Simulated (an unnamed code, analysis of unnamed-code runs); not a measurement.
## V_Cl (0) in a 144-atom cell of AlClO (Pmmn)

Wanted: the geometry of V_Cl at charge 0 in AlClO (Pmmn), and the states that it brings. We take a cell of 144 host atoms with 1 Cl taken out.

Calculated with the unnamed code; plane-wave PAW DFT, PBEsol; relaxation and single points of a defect supercell.

## Step 1: The starting structure

The cell holds 143 atoms: 48 Al, 47 Cl and 48 O. Its edges and angles: a = 12.555 Å, b = 10.914 Å, c = 16.575 Å, α = 90.0°, β = 90.0°, γ = 90.0°. It derives from AlClO (space group Pmmn). Nearest the centre at fractional (0.500, 0.667, 0.349): Al61 at 2.30 Å, Al97 at 2.30 Å, O107 at 2.89 Å, Cl63 at 3.14 Å, Cl134 at 3.14 Å, O53 at 3.20 Å, O89 at 3.20 Å, O65 at 3.20 Å.

Known beforehand: the electronic dielectric constant, (3.43, 2.94, 3.12), and the static one, (9.45, 5.08, 4.65), computed on the host (DFPT, PBEsol, on the LDA cell), and a cell off the functional's own equilibrium shifts the ionic part.

The cell's shortest repeat is 10.9 Å.

Spin is on, and the cell's moment is fixed at 1 μB.

## Step 2: Relaxing the atoms, PBEsol

Random displacements of about 0.08 Å break the site symmetry at the start, so that the relaxation can reach a distorted minimum if there is one. Forces are taken at the zone centre alone. The electron count is odd, so at least one spin is unpaired; this run locks the moment at 1 μB.

Input file q0_M1.relax_smeared/input.yaml:

```yaml
crystal:
  lattice:
    - [3.13885122, 0.0, 0.0]
    - [0.0, 3.63786706, 0.0]
    - [0.0, 0.0, 8.28747699]
  atoms:
    - { symbol: Al, position: [0.5, 0.0, 0.90070797] }
    - { symbol: Al, position: [0.0, 0.5, 0.09929203] }
    - { symbol: Cl, position: [0.0, 0.0, 0.69836152] }
    - { symbol: Cl, position: [0.5, 0.5, 0.30163848] }
    - { symbol: O, position: [0.5, 0.5, 0.95323127] }
    - { symbol: O, position: [0.0, 0.0, 0.04676873] }
  supercell: [4, 3, 2]
  defects: [{ vacancy: 98 }]
basis:
  ecutwfc: 420
  xc_grid: 2
hamiltonian:
  xc: pbesol
kpoints:
  mp_grid: { grid: [1, 1, 1] }
magnetization:
  spin_polarized: true
  initial_magnetization: 1
  spin_locking: { lock_magnetization: hard }
scf:
  occupations: { method: fermi_dirac, width: 0.01 }
  max_iter: 60
output:
  forces: true
  charged_corrections: { epsilon: [3.43, 2.94, 3.12], static_epsilon: [9.45, 5.08, 4.65] }
relax:
  f_tol: 0.01
  max_steps: 80
  random_displacement: { amplitude: 0.08, seed: 7 }
checkpoint:
  write: "../q0_M1.relax_smeared.run"
  compress: false
  write_wavefunctions: true
  write_every: 100000
```

On the command line:

```
dft run input.yaml --threads 4 --pin off --max-ram 15073MiB --backend cpu --events-out ev --progress --plain --runs-dir out
```

Numbers of over 12 decimals in the logs are rounded to 6 here.

What it wrote:

```text
[... repeated set-up lines and file paths are left out, and long positions are rounded to six places ...]
Engine: dft, aarch64-unknown-linux-gnu
Pseudopotentials: kind: paw
Pseudopotential: Al, paw, valence charge 3, recommended cutoff 420 eV (normal), Al.paw
Pseudopotential: Cl, paw, valence charge 7, recommended cutoff 420 eV (normal), Cl.paw
Pseudopotential: O, paw, valence charge 6, recommended cutoff 420 eV (normal), O.paw
Functional definition: PBEsol
  exchange = pbesol_x
  correlation = pbesol_c
Crystal: 143 atoms, lattice volume = 2271.178 Å³
Basis set: ecut = 420 eV, 44383 PW (Γ), exchange–correlation on 180×150×240 points (8 copies of the dense FFT grid, shifted against one another)
Bands: 524, of which v1, the nominal top of the filled ones, is band 381 counted from 1 (380 counted from 0)
Symmetry: 1 space group operations
k-points: 1
Non-local potential: Al, projectors of the file, l = 0: 2, l = 1: 2, l = 2: 1
Non-local potential: Cl, projectors of the file, l = 0: 2, l = 1: 2, l = 2: 2
Non-local potential: O, projectors of the file, l = 0: 2, l = 1: 2, l = 2: 1
PAW form: soft (Blöchl's): semilocal exchange-correlation on the pseudo side does not see the compensation charge
PAW frozen core: Al, regenerated for the run's functional, and the local potential with it (the file was generated under x = pbe(κ = 0.804, μ = 0.219515), c = pbe(β = 0.066725))
PAW frozen core: Cl, regenerated for the run's functional, and the local potential with it (the file was generated under x = pbe(κ = 0.804, μ = 0.219515), c = pbe(β = 0.066725))
PAW frozen core: O, regenerated for the run's functional, and the local potential with it (the file was generated under x = pbe(κ = 0.804, μ = 0.219515), c = pbe(β = 0.066725))
PAW one-centre angular grid: Al, 110 points (default); XC on 64 Gauss nodes
PAW one-centre angular grid: Cl, 110 points (default); XC on 64 Gauss nodes
PAW one-centre angular grid: O, 110 points (default); XC on 64 Gauss nodes
Starting moments: Σ|m| = 1 μB on 143 of 143 sites
Initial wavefunctions: pseudopotential atomic-orbital guess
Functional: x = pbesol(κ = 0.804, μ = 0.123457), c = pbesol(β = 0.046)
SCF iter   1: F=—  HF=-102217.152846 eV  |F-HF|=—  |Δ(HF+E_count)|=         —  Δρ=3.79e-2 (↑3.77e-2 ↓3.79e-2)  dr2=1.72e2  dr2_m=8.43e-2  M=1.000 μB ∫|m|=1.018 μB  β_m=0.30  ethr=3.10e-3  ⟨swp⟩=9.0  Hψ=6210  notcnv=0  defer=108
preconditioner: auto → Resta (q_TF=auto, 2.274 Å⁻¹)  ε∞=3.3  [insulator: Δε(μ)=1.503 eV  Ē_g=13.325 eV  σ=0.010 eV  W_gap=1.00  n_scr=440 (ndim 8)  ℏωp=20.1 eV  f_vac=0.080  D(μ)=0.00/eV (n_scr^D=0)  ε∞_Penn≈3.3]
spin=Collinear: Resta preconditioning applied to the charge; magnetization (m = ρ↑ − ρ↓) channel mixes plain (no charge-response kernel on spin).
SCF iter   2: F=—  HF=-102180.621043 eV  |F-HF|=—  |Δ(HF+E_count)|=    3.65e1  Δρ=1.75e-2 (↑1.73e-2 ↓1.75e-2)  dr2=4.00e1  dr2_m=4.49e-2  M=1.000 μB ∫|m|=1.018 μB  β_m=0.42  ethr=3.10e-3  ⟨swp⟩=3.0  Hψ=1981  notcnv=0  defer=276
SCF iter   3: F=—  HF=-102170.360262 eV  |F-HF|=—  |Δ(HF+E_count)|=    1.03e1  Δρ=8.27e-3 (↑8.26e-3 ↓8.27e-3)  dr2=4.32e0  dr2_m=8.69e-3  M=1.000 μB ∫|m|=1.024 μB  β_m=0.63  ethr=3.10e-3  ⟨swp⟩=3.0  Hψ=1764  notcnv=0  defer=278
SCF iter   4: F=—  HF=-102169.351459 eV  |F-HF|=—  |Δ(HF+E_count)|=    1.01e0  Δρ=1.30e-3 (↑1.29e-3 ↓1.30e-3)  dr2=1.16e-1  dr2_m=1.14e-4  M=1.000 μB ∫|m|=1.067 μB  β_m=0.71  ethr=5.68e-4  ⟨swp⟩=7.0  Hψ=1457  notcnv=0  defer=278
SCF iter   5: F=—  HF=-102169.383332 eV  |F-HF|=—  |Δ(HF+E_count)|=   3.19e-2  Δρ=4.40e-4 (↑4.40e-4 ↓4.32e-4)  dr2=1.27e-2  dr2_m=2.60e-5  M=1.000 μB ∫|m|=1.038 μB  β_m=0.74  ethr=1.52e-5  ⟨swp⟩=5.5  Hψ=1890  notcnv=0  defer=279
SCF iter   6: F=—  HF=-102169.391812 eV  |F-HF|=—  |Δ(HF+E_count)|=   8.48e-3  Δρ=2.28e-4 (↑2.28e-4 ↓2.25e-4)  dr2=3.49e-3  dr2_m=5.31e-6  M=1.000 μB ∫|m|=1.034 μB  β_m=0.71  ethr=1.67e-6  ⟨swp⟩=3.0  Hψ=1542  notcnv=0  defer=279
SCF iter   7: F=—  HF=-102169.393449 eV  |F-HF|=—  |Δ(HF+E_count)|=   1.64e-3  Δρ=4.57e-5 (↑4.39e-5 ↓4.57e-5)  dr2=2.96e-4  dr2_m=3.83e-7  M=1.000 μB ∫|m|=1.033 μB  β_m=0.77  ethr=4.58e-7  ⟨swp⟩=2.5  Hψ=1539  notcnv=0  defer=279
SCF iter   8: F=—  HF=-102169.394224 eV  |F-HF|=—  |Δ(HF+E_count)|=   7.75e-4  Δρ=2.19e-5 (↑2.17e-5 ↓2.19e-5)  dr2=4.80e-5  dr2_m=3.43e-8  M=1.000 μB ∫|m|=1.033 μB  β_m=0.79  ethr=3.89e-8  ⟨swp⟩=3.0  Hψ=1752  notcnv=0  defer=279
SCF iter   9: F=—  HF=-102169.394266 eV  |F-HF|=—  |Δ(HF+E_count)|=   4.23e-5  Δρ=1.32e-5 (↑1.31e-5 ↓1.32e-5)  dr2=1.25e-5  dr2_m=8.44e-9  M=1.000 μB ∫|m|=1.033 μB  β_m=0.70  ethr=6.31e-9  ⟨swp⟩=2.5  Hψ=1532  notcnv=0  defer=279
SCF iter  10: F=-102169.394269 eV  HF=-102169.394268 eV  |F-HF|=7.29e-7  |Δ(HF+E_count)|=   1.57e-6  Δρ=2.89e-6 (↑2.84e-6 ↓2.89e-6)  dr2=7.14e-7  dr2_m=2.58e-9  M=1.000 μB ∫|m|=1.033 μB  ethr=3.29e-10  ⟨swp⟩=3.0  Hψ=3134  notcnv=0
SCF 1 converged in 10 iterations: F = -102169.394269 eV  dr2 = 7.14e-7
  greatest PAW one-centre occupation: 0.910 electrons in one spin orbital (limit 2), on the Cl atom at site 62 (counted from 0), in its partial waves of l = 0
relax step   1: F+E_penalty+E_count = -102169.39426857 eV  Δ(F+E_penalty+E_count) = +0.000e0 eV  max|allowed force component| = 3.027e0 eV/Å  Δτ_max = 0.0000 Å  (10 SCF iters, dr2 threshold 2.50e-6 eV, accepted)
[... the SCF cycles and remarks between the steps are left out from here to the last step ...]
relax step   2: F+E_penalty+E_count = -102173.46425578 eV  Δ(F+E_penalty+E_count) = -4.070e0 eV  max|allowed force component| = 1.681e0 eV/Å  Δτ_max = 0.1261 Å  (6 SCF iters, dr2 threshold 1.00e-4 eV, accepted)
relax step   3: F+E_penalty+E_count = -102175.33165760 eV  Δ(F+E_penalty+E_count) = -1.867e0 eV  max|allowed force component| = 8.903e-2 eV/Å  Δτ_max = 0.1026 Å  (6 SCF iters, dr2 threshold 1.00e-4 eV, accepted)
relax step   4: F+E_penalty+E_count = -102175.34113684 eV  Δ(F+E_penalty+E_count) = -9.479e-3 eV  max|allowed force component| = 3.897e-2 eV/Å  Δτ_max = 0.0204 Å  (6 SCF iters, dr2 threshold 4.95e-7 eV, accepted)
SCF iter   1: F=—  HF=-102175.341483 eV  |F-HF|=—  |Δ(HF+E_count)|=         —  Δρ=9.12e-5 (↑8.94e-5 ↓9.12e-5)  dr2=6.16e-4  dr2_m=3.03e-6  M=1.000 μB ∫|m|=1.032 μB  β_m=0.30  ethr=1.07e-6  ⟨swp⟩=5.5  Hψ=2698  notcnv=0  defer=279
SCF iter   2: F=—  HF=-102175.341410 eV  |F-HF|=—  |Δ(HF+E_count)|=   7.25e-5  Δρ=6.68e-5 (↑6.54e-5 ↓6.68e-5)  dr2=3.17e-4  dr2_m=1.68e-6  M=1.000 μB ∫|m|=1.032 μB  β_m=0.65  ethr=8.09e-8  ⟨swp⟩=1.5  Hψ=1207  notcnv=0  defer=279
SCF iter   3: F=—  HF=-102175.341313 eV  |F-HF|=—  |Δ(HF+E_count)|=   9.77e-5  Δρ=1.14e-5 (↑1.10e-5 ↓1.14e-5)  dr2=8.93e-6  dr2_m=3.86e-8  M=1.000 μB ∫|m|=1.032 μB  β_m=0.66  ethr=4.17e-8  ⟨swp⟩=2.5  Hψ=1324  notcnv=0  defer=279
SCF iter   4: F=—  HF=-102175.341810 eV  |F-HF|=—  |Δ(HF+E_count)|=   4.98e-4  Δρ=4.78e-6 (↑4.78e-6 ↓4.55e-6)  dr2=1.68e-6  dr2_m=4.97e-9  M=1.000 μB ∫|m|=1.032 μB  β_m=0.68  ethr=1.17e-9  ⟨swp⟩=2.5  Hψ=1529  notcnv=0  defer=279
SCF iter   5: F=—  HF=-102175.341810 eV  |F-HF|=—  |Δ(HF+E_count)|=   3.79e-8  Δρ=1.62e-6 (↑1.54e-6 ↓1.62e-6)  dr2=2.09e-7  dr2_m=9.45e-10  M=1.000 μB ∫|m|=1.032 μB  β_m=0.68  ethr=2.21e-10  ⟨swp⟩=2.5  Hψ=1519  notcnv=0  defer=279
SCF iter   6: F=-102175.341810 eV  HF=-102175.341810 eV  |F-HF|=2.02e-8  |Δ(HF+E_count)|=   4.71e-8  Δρ=4.91e-7 (↑4.91e-7 ↓4.91e-7)  dr2=2.63e-8  dr2_m=1.17e-10  M=1.000 μB ∫|m|=1.032 μB  ethr=1.31e-11  ⟨swp⟩=4.0  Hψ=2935  notcnv=0
SCF 5 converged in 6 iterations: F = -102175.341810 eV  dr2 = 2.63e-8
relax step   5: F+E_penalty+E_count = -102175.34181040 eV  Δ(F+E_penalty+E_count) = -6.736e-4 eV  max|allowed force component| = 5.652e-3 eV/Å  Δτ_max = 0.0058 Å  (6 SCF iters, accepted)
NSCF: frozen V_eff on 1 k-points
the band table was solved once a step of the walk had ended and its energy, with any forces and stress, was formed, with the checks that follow a solve (4915 applications of the Hamiltonian). They found nothing against the state; [...]
SCF converged after 6 iterations
Stability checked in part: among states of this total moment the steps that led to this state did not find it unstable. No probe was made; neither looks for a lower state of another moment (fixed_total_moment; see scf.lower_state_search)
Magnetization: 1.0000 μB (381.0000 up, 380.0000 down)
Absolute magnetization: 1.0363 μB (∫|ρ↑−ρ↓|, with the PAW one-centre terms)
Spin contamination: 0.0018 ħ² per cell (⟨S²⟩ above its minimum at these occupations)
Per-site moments (μB) at R_I (Å): [(6.158856429449693e-5, 0.771715), (1.7309948966190762e-6, 0.771431), (3.887814906919474e-5, 0.948142), [... 140 left out ...]
Free energy (F): -102175.341810 eV
Harris-Foulkes:  -102175.341810 eV  (|F-HF|=2.02e-8)
Internal energy: -102175.341810 eV  (E = F + TS)
E sigma→0 (E₀):  -102175.341810 eV
Fermi energy:    6.822999 (↑ 7.418817, ↓ 5.264941) eV
--- Per-component energies (eV) ---
  E_band       = -2131.080789
  E_kinetic    = 17398.784264
  E_local      = -48313.233554  (includes V_loc(G=0)·N_el)
  E_nonlocal   = 4112.070934
  E_hartree    = 19088.338998
  E_xc         = -10465.383170
  E_vxc        = -11723.092126  (∫ρ·V_xc dr)
  E_paw        = -59322.686464  (= ΣΔE_a)
  E_vpaw       = -1782.412025  (= ΣTr[D̂ρ^β])
  E_aug_tail   = 0.123869  (compensation charges beyond the density's cutoff)
  E_ewald      = -24679.655489
  E_core_change = 6.298802  (= ΣΔE_core)
  E_smearing   = -0.000000  (= −TS)
  E_closure    = 0.000000  (closes the sum)
  Σ components = -102175.341810   (vs F -102175.341810, Δ=0.00e0)
--- Forces (eV/Å), atoms counted from 1 ---
  atom   1  Al    -0.00016524     0.00002962     0.00283539
  atom   2  Al    -0.00055589     0.00012705    -0.00154393
  [... 50 atoms left out ...]
  atom  53  O     -0.00035164    -0.00143020     0.00131245
  [... 7 atoms left out ...]
  atom  61  Al     0.00252042     0.00008541    -0.00086080
  [... 1 atom left out ...]
  atom  63  Cl    -0.00153905    -0.00017813    -0.00238960
  [... 1 atom left out ...]
  atom  65  O     -0.00048666     0.00111430     0.00161087
  [... 21 atoms left out ...]
  atom  87  Cl    -0.00001517     0.00295480     0.00110072
  [... 1 atom left out ...]
  atom  89  O      0.00033727    -0.00090241     0.00062334
  [... 7 atoms left out ...]
  atom  97  Al    -0.00199083     0.00034821    -0.00006068
  [... 2 atoms left out ...]
  atom 100  O      0.00003013     0.00088316     0.00132302
  [... 6 atoms left out ...]
  atom 107  O      0.00042830     0.00022448    -0.00030820
  [... 26 atoms left out ...]
  atom 134  Cl     0.00070213    -0.00008339    -0.00225094
  [... 9 atoms left out ...]
  max |Σ_I F_I| component: 3.47e-5 eV/Å
--- Band table (eV) ---
  k-point 0 ↑: bands = ["-15.9954", "-15.9920", "-15.5611", "-15.5574", [... 516 left out ...] "13.3504", "13.3712", "13.4115", "13.4352"]
  k-point 0 ↓: bands = ["-15.9954", "-15.9831", "-15.5574", "-15.5573", [... 516 left out ...] "13.3938", "13.4074", "13.4283", "13.4484"]
--- Relaxed structure (5 steps of the walk, 5 accepted, 0 SCFs on fresh bases) ---
  F+E_penalty+E_count = -102175.34181040 eV   max|allowed force component| = 5.652e-3 eV/Å
  atoms:
    - { symbol: Al, position: [0.125332, -0.000199, 0.449919] }
    - { symbol: Al, position: [0.000116, 0.166940, 0.049603] }
    [... 50 atoms left out ...]
    - { symbol: O, position: [0.376842, 0.499514, 0.478487] }
    [... 7 atoms left out ...]
    - { symbol: Al, position: [0.380742, 0.666611, 0.452668] }
    [... 1 atom left out ...]
    - { symbol: Cl, position: [0.259694, 0.666618, 0.348994] }
    [... 1 atom left out ...]
    - { symbol: O, position: [0.376843, 0.833713, 0.478478] }
    [... 21 atoms left out ...]
    - { symbol: Cl, position: [0.500099, 0.336523, 0.349987] }
    [... 1 atom left out ...]
    - { symbol: O, position: [0.623354, 0.499512, 0.478490] }
    [... 7 atoms left out ...]
    - { symbol: Al, position: [0.619444, 0.666609, 0.452652] }
    [... 2 atoms left out ...]
    - { symbol: O, position: [0.623356, 0.833711, 0.478481] }
    [... 6 atoms left out ...]
    - { symbol: O, position: [0.500093, 0.666613, 0.529926] }
    [... 26 atoms left out ...]
    - { symbol: Cl, position: [0.740525, 0.666613, 0.348991] }
    [... 9 atoms left out ...]
```

Run time: 4.7 min. Hardware: 4 threads of Arm Neoverse V2, shared host; peak memory 6.2 GiB.

The steps of the relaxation:

```
step  energy less that of the first step (eV)  largest force component (eV/Å)
   1                                   0.0000                          3.0272
   2                                  -4.0700                          1.6812
   3                                  -5.9374                          0.0890
   4                                  -5.9469                          0.0390
   5                                  -5.9475                          0.0057
```

The atoms that moved most (Å, from the sites as typed, ahead of the random displacement, the mean shift of all atoms taken out):

```
 atom      dx      dy      dz  length
 Cl63   0.120  -0.002  -0.005   0.121
Cl134  -0.120  -0.002  -0.005   0.120
 O107   0.000  -0.002   0.106   0.106
 Al97  -0.071  -0.002   0.036   0.080
 Al61   0.071  -0.002   0.036   0.080
 Al92   0.000  -0.022   0.049   0.054
Al103   0.000   0.018   0.049   0.052
 Cl58  -0.014  -0.025   0.028   0.040
```

The largest force component ends at 0.0057 eV/Å, within the tolerance of 0.01 eV/Å. The energy fell by 5.95 eV, counted from the randomly displaced start.

Neighbours of the ideal centre at the end:

```
 atom  distance (Å)
 Al61         2.277
 Al97         2.278
 O107         2.996
 Cl63         3.017
Cl134         3.020
  O65         3.211
  O53         3.211
 O100         3.212
  O89         3.213
```

(Part 1 of 2 ends here.)

[Logs are printed without paths, hosts, clocks, repeated set-up lines and the standing remarks that a program may print on its own settings, such as how far it seeks lower states.]

[Hosts, paths, dates, database ids (printed as entryN), source tags and the programs' standing remarks are cut or masked in the printed files.]

[A defect's name tells the site on which it was built; relaxed atoms can leave that site.]

[For some hosts the program warned that the k-mesh of the response run may be too coarse for force constants and the static dielectric constant; such warnings are not shown here.]
